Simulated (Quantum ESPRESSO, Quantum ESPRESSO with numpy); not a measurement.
# Carriers in Li2O, part 4 of 4

Wanted: the gap, valleys, effective masses and constant-relaxation-time transport of Li2O.

Quantum ESPRESSO 7.5; DFT PBE, scalar-relativistic, plane waves, PseudoDojo norm-conserving pseudopotentials, table sr-pbe-0.4.1-standard.

So far, gap on the ground-state mesh (eV): step 2 (a first look on a coarse mesh) 5.02; step 3 (ground state) 5.02.

### Step 6. Transport from the interpolated bands

Boltzmann transport with one relaxation time: doping only moves the chemical potential, and τ drops out of the Seebeck and Hall coefficients.

This step: DFT PBE, scalar-relativistic, plane waves, PseudoDojo norm-conserving pseudopotentials, table sr-pbe-0.4.1-standard (Quantum ESPRESSO with numpy post-processing).

Numbers from this step:

```
hole density-of-states mass at 300 K     : 7 m_e, all valleys
electron density-of-states mass at 300 K : 1.14 m_e, all valleys; rough where light
gap used                                 : 5.019 eV
```

Rigid bands, constant relaxation time; rows that the mesh does not resolve are left out; x, y and z agree. Transport, by row, the first 40 of 48 rows:

```
T (K)  doping (cm^-3, + holes)  mu - E_VBM (eV)  S x (uV/K)  sigma/tau x (1/(Ω m s))  kappa_e/tau x (W/(m K s))  S² sigma/tau x (W/(m K² s))  R_H, B along z (cm³/C)  Lorenz number (1e-8 V²/K²)  conductivity mass (m_e)  minority/majority carriers  mean S with tau ~ 1/DOS (uV/K)
  300                 -1.00e21            5.323       -37.1                  4.96e19                    3.59e14                      6.83e10                -0.00599                        2.42                    0.569                    1.80e-90                           -12.5
  300                 -3.00e20            5.156       -74.6                  1.56e19                    1.05e14                      8.64e10                   -0.02                        2.24                    0.544                    3.80e-87                           -49.9
  300                 -1.00e20            5.077      -135.6                  5.27e18                    3.25e13                      9.70e10                 -0.0601                        2.06                    0.535                    2.30e-85                            -101
  300                 -3.00e19            5.027      -224.1                  1.59e18                    9.19e12                      8.00e10                    -0.2                        1.92                     0.53                    5.50e-84                          -182.7
  300                 -1.00e19            4.993      -313.9                  5.32e17                    2.99e12                      5.25e10                    -0.6                        1.87                    0.529                    6.20e-83                          -269.5
  300                 -3.00e18             4.96      -415.9                  1.60e17                    8.90e11                      2.77e10                      -2                        1.86                    0.529                    7.50e-82                          -370.3
  300                 -1.00e18            4.931      -510.1                  5.33e16                    2.96e11                      1.39e10                      -6                        1.85                    0.529                    6.90e-81                            -464
  300                 -1.00e17            4.871      -708.3                  5.33e15                    2.95e10                       2.67e9                     -60                        1.85                    0.529                    7.00e-79                          -662.1
  300                  1.00e17           0.2183       936.5                  1.36e15                     7.01e9                       1.19e9                    49.7                        1.72                     2.08                    7.00e-79                           897.6
  300                  1.00e18           0.1588       738.1                  1.36e16                    7.01e10                       7.40e9                    4.97                        1.72                     2.08                    7.00e-81                           699.2
  300                  3.00e18           0.1303       643.4                  4.07e16                    2.10e11                      1.69e10                    1.66                        1.72                     2.08                    7.70e-82                           604.6
  300                  1.00e19           0.0991       539.8                  1.36e17                    7.02e11                      3.95e10                   0.496                        1.72                     2.08                    6.90e-83                             501
  300                  3.00e19           0.0703       445.4                  4.07e17                    2.11e12                      8.07e10                   0.165                        1.73                     2.08                    7.60e-84                           406.7
  300                  1.00e20           0.0378       342.6                  1.35e18                    7.08e12                      1.59e11                  0.0495                        1.75                     2.08                    6.50e-85                           304.4
  300                  3.00e20           0.0057       250.8                  4.02e18                    2.16e13                      2.53e11                  0.0164                        1.79                      2.1                    6.20e-86                           213.7
  300                  1.00e21          -0.0385       157.2                  1.30e19                    7.50e13                      3.22e11                  0.0049                        1.92                     2.16                    3.40e-87                           123.4
  600                 -1.00e21            5.312       -73.7                  4.90e19                    6.82e14                      2.66e11                -0.00601                        2.32                    0.575                    3.20e-45                           -34.1
  600                 -3.00e20             5.14      -134.5                  1.54e19                    1.93e14                      2.78e11                   -0.02                         2.1                    0.551                    3.00e-43                           -94.4
  600                 -1.00e20            5.045      -213.1                  5.19e18                    6.11e13                      2.36e11                 -0.0601                        1.96                    0.543                    5.60e-42                          -168.9
  600                 -3.00e19            4.969      -310.7                  1.56e18                    1.78e13                      1.51e11                    -0.2                         1.9                     0.54                    8.10e-41                          -263.8
  600                 -1.00e19            4.908      -403.5                  5.22e17                    5.90e12                      8.50e10                  -0.601                        1.88                    0.539                    7.90e-40                          -355.7
  600                 -3.00e18            4.845      -506.6                  1.57e17                    1.76e12                      4.02e10                      -2                        1.87                    0.539                    9.00e-39                          -458.5
  600                 -1.00e18            4.787      -601.1                  5.23e16                    5.87e11                      1.89e10                   -6.01                        1.87                    0.539                    8.20e-38                          -552.9
  600                 -1.00e17            4.668      -799.4                  5.23e15                    5.87e10                       3.34e9                   -60.1                        1.87                    0.539                    8.20e-36                          -751.2
  600                  1.00e17            0.491        1023                  1.25e15                    1.31e10                       1.31e9                    50.2                        1.74                     2.26                    8.20e-36                           979.9
  600                  1.00e18           0.3719       824.7                  1.25e16                    1.31e11                       8.48e9                    5.02                        1.74                     2.26                    8.20e-38                           781.5
  600                  3.00e18           0.3151       730.1                  3.74e16                    3.92e11                      1.99e10                    1.67                        1.74                     2.26                    9.10e-39                           686.8
  600                  1.00e19           0.2528       626.4                  1.25e17                    1.31e12                      4.89e10                   0.502                        1.75                     2.26                    8.20e-40                           583.1
  600                  3.00e19           0.1957       531.8                  3.74e17                    3.92e12                      1.06e11                   0.167                        1.75                     2.26                    9.00e-41                           488.6
  600                  1.00e20           0.1325       428.5                  1.24e18                    1.31e13                      2.28e11                  0.0502                        1.75                     2.26                    8.00e-42                           385.4
  600                  3.00e20            0.073         335                  3.72e18                    3.95e13                      4.17e11                  0.0168                        1.77                     2.27                    8.40e-43                           292.3
  600                  1.00e21           0.0014       235.5                  1.22e19                    1.34e14                      6.77e11                 0.00504                        1.83                     2.31                    6.30e-44                           193.7
  900                 -1.00e21            5.295      -107.2                  4.81e19                    9.62e14                      5.53e11                -0.00602                        2.22                    0.585                    5.60e-30                           -57.3
  900                 -3.00e20            5.111        -181                  1.51e19                    2.79e14                      4.94e11                   -0.02                        2.06                    0.561                    2.00e-28                          -129.9
  900                 -1.00e20            4.995      -265.5                  5.08e18                    9.02e13                      3.58e11                 -0.0601                        1.97                    0.554                    2.60e-27                          -213.1
  900                 -3.00e19            4.891      -365.5                  1.53e18                    2.67e13                      2.05e11                    -0.2                        1.94                    0.552                    3.40e-26                          -312.2
  900                 -1.00e19            4.803      -459.1                  5.11e17                    8.86e12                      1.08e11                  -0.601                        1.92                    0.551                    3.20e-25                          -405.4
  900                 -3.00e18            4.708      -562.5                  1.54e17                    2.65e12                      4.86e10                      -2                        1.92                    0.551                    3.60e-24                          -508.7
  900                 -1.00e18            4.623        -657                  5.12e16                    8.84e11                      2.21e10                   -6.01                        1.92                    0.551                    3.20e-23                          -603.2
  900                 -1.00e17            4.444      -855.4                  5.12e15                    8.84e10                       3.74e9                   -60.1                        1.92                    0.551                    3.20e-21                          -801.6
```

Mean of the diagonal. Table of Seebeck coefficient by p-type doping:

```
p-type doping (cm^-3)  300 K (μV/K)  600 K (μV/K)  900 K (μV/K)
               1.0e17           936          1023          1077
               1.0e18           738           825           878
               3.0e18           643           730           784
               1.0e19           540           626           680
               3.0e19           445           532           585
               1.0e20           343           428           482
               3.0e20           251           335           388
               1.0e21           157           236           287
```

The density of states by energy, zero at the valence-band maximum; read off at these points:

energy (eV), density of states (states/eV/cell) and a bar:
```
     -1.4       3.25 ############################
     -1.2       3.49 ##############################
     -1.0       3.39 #############################
     -0.8       3.34 #############################
     -0.6       3.32 #############################
     -0.4       2.57 ######################
     -0.2       1.42 ############
      0.0       0.21 ##
      0.2       0.00 
      0.4       0.00 
      0.6       0.00 
      0.8       0.00 
      1.0       0.00 
      1.2       0.00 
      1.4       0.00 
      1.6       0.00 
      1.8       0.00 
      2.0       0.00 
      2.2       0.00 
      2.4       0.00 
      2.6       0.00 
      2.8       0.00 
      3.0       0.00 
      3.2       0.00 
      3.4       0.00 
      3.6       0.00 
      3.8       0.00 
      4.0       0.00 
      4.2       0.00 
      4.4       0.00 
      4.6       0.00 
      4.8       0.00 
      5.0       0.01 
      5.2       0.09 #
      5.4       0.17 #
      5.6       0.26 ##
      5.8       0.35 ###
      6.0       0.45 ####
      6.2       0.68 ######
      6.4       0.69 ######
```

Settings: bands on 22×22×22 points, 2036 star functions (5 a point), sums on 120×120×120; no shift of the gap.

The thermal density-of-states mass of electrons, 1.1 mₑ, agrees with 1.1 mₑ from the curvature and the valley count.

### Step 7. Outcome

| Quantity | Value |
| --- | --- |
| gap | 5.019 eV, indirect |
| valence-band maximum | Γ |
| conduction-band minimum | X |
| electron masses (mₑ) | 0.437, 0.437, 0.844 |
| electron valleys | 3 |
| hole masses along [100], from the top branch down (mₑ) | 1.79, 1.79, 0.929 |
| hole masses along [111], from the top branch down (mₑ) | 4.29, 4.29, 0.579 |
| Seebeck coefficient at 300 K, n-type 1e19 cm⁻³ (x, y, z) | -314, -314, -314 µV/K |
| Seebeck coefficient at 300 K, p-type 1e19 cm⁻³ (x, y, z) | 540, 540, 540 µV/K |

In words: Li2O has an indirect gap of 5.02 eV at this level, from Γ to X, with conductivity masses of 0.52 mₑ (from the curvature) for electrons and 2.1 mₑ (thermal average) for holes. The conduction valley is anisotropic: its heaviest mass is 1.9 times its lightest. The valence top is 3-fold degenerate, so holes have several branches whose masses depend on direction. At 1e20 cm⁻³ and 300 K the power factor over τ is larger for holes, by a factor of 1.6; equal relaxation times are assumed, which favours heavy bands. Between 1e17 and 1e18 cm⁻³ the Seebeck coefficient of holes falls by 198 µV/K, the (k/e) ln 10 = 198 µV/K a decade of a non-degenerate gas. Semilocal functionals usually give gaps that are too small, and light masses that are too light along with them. Without spin–orbit coupling the valence top is threefold; the coupling would split off one band and change the heavy-hole masses.

Measured cost of this study's runs, whether or not they are used above (Quantum ESPRESSO's pw.x, PBE, Li2O, 3 atoms, cutoff 84 Ry), all on 4 MPI ranks of Intel Xeon 6975P-C (Granite Rapids), shared host:

| run | k-mesh | dense mesh | wall time |
| --- | --- | --- | --- |
| SCF | 6×6×6 | – | 1.7 s |
| SCF | 8×8×8 | – | 2.6 s |
| states at fixed density | 22×22×22 | 22×22×22 | 9.4 s |
| bands at fixed density | – | – | 5.1 s |

Each time is that of one step. Some steps read the files of earlier runs, which need not all be listed here.

[Launcher and loader lines and one remark on files are left out of these logs.]

[Logs are printed without paths, hosts, clocks, repeated set-up lines and the standing remarks that a program may print on its own settings, such as how far it seeks lower states.]

[Hosts, paths, dates, database ids (printed as entryN), source tags and the programs' standing remarks are cut or masked in the printed files.]
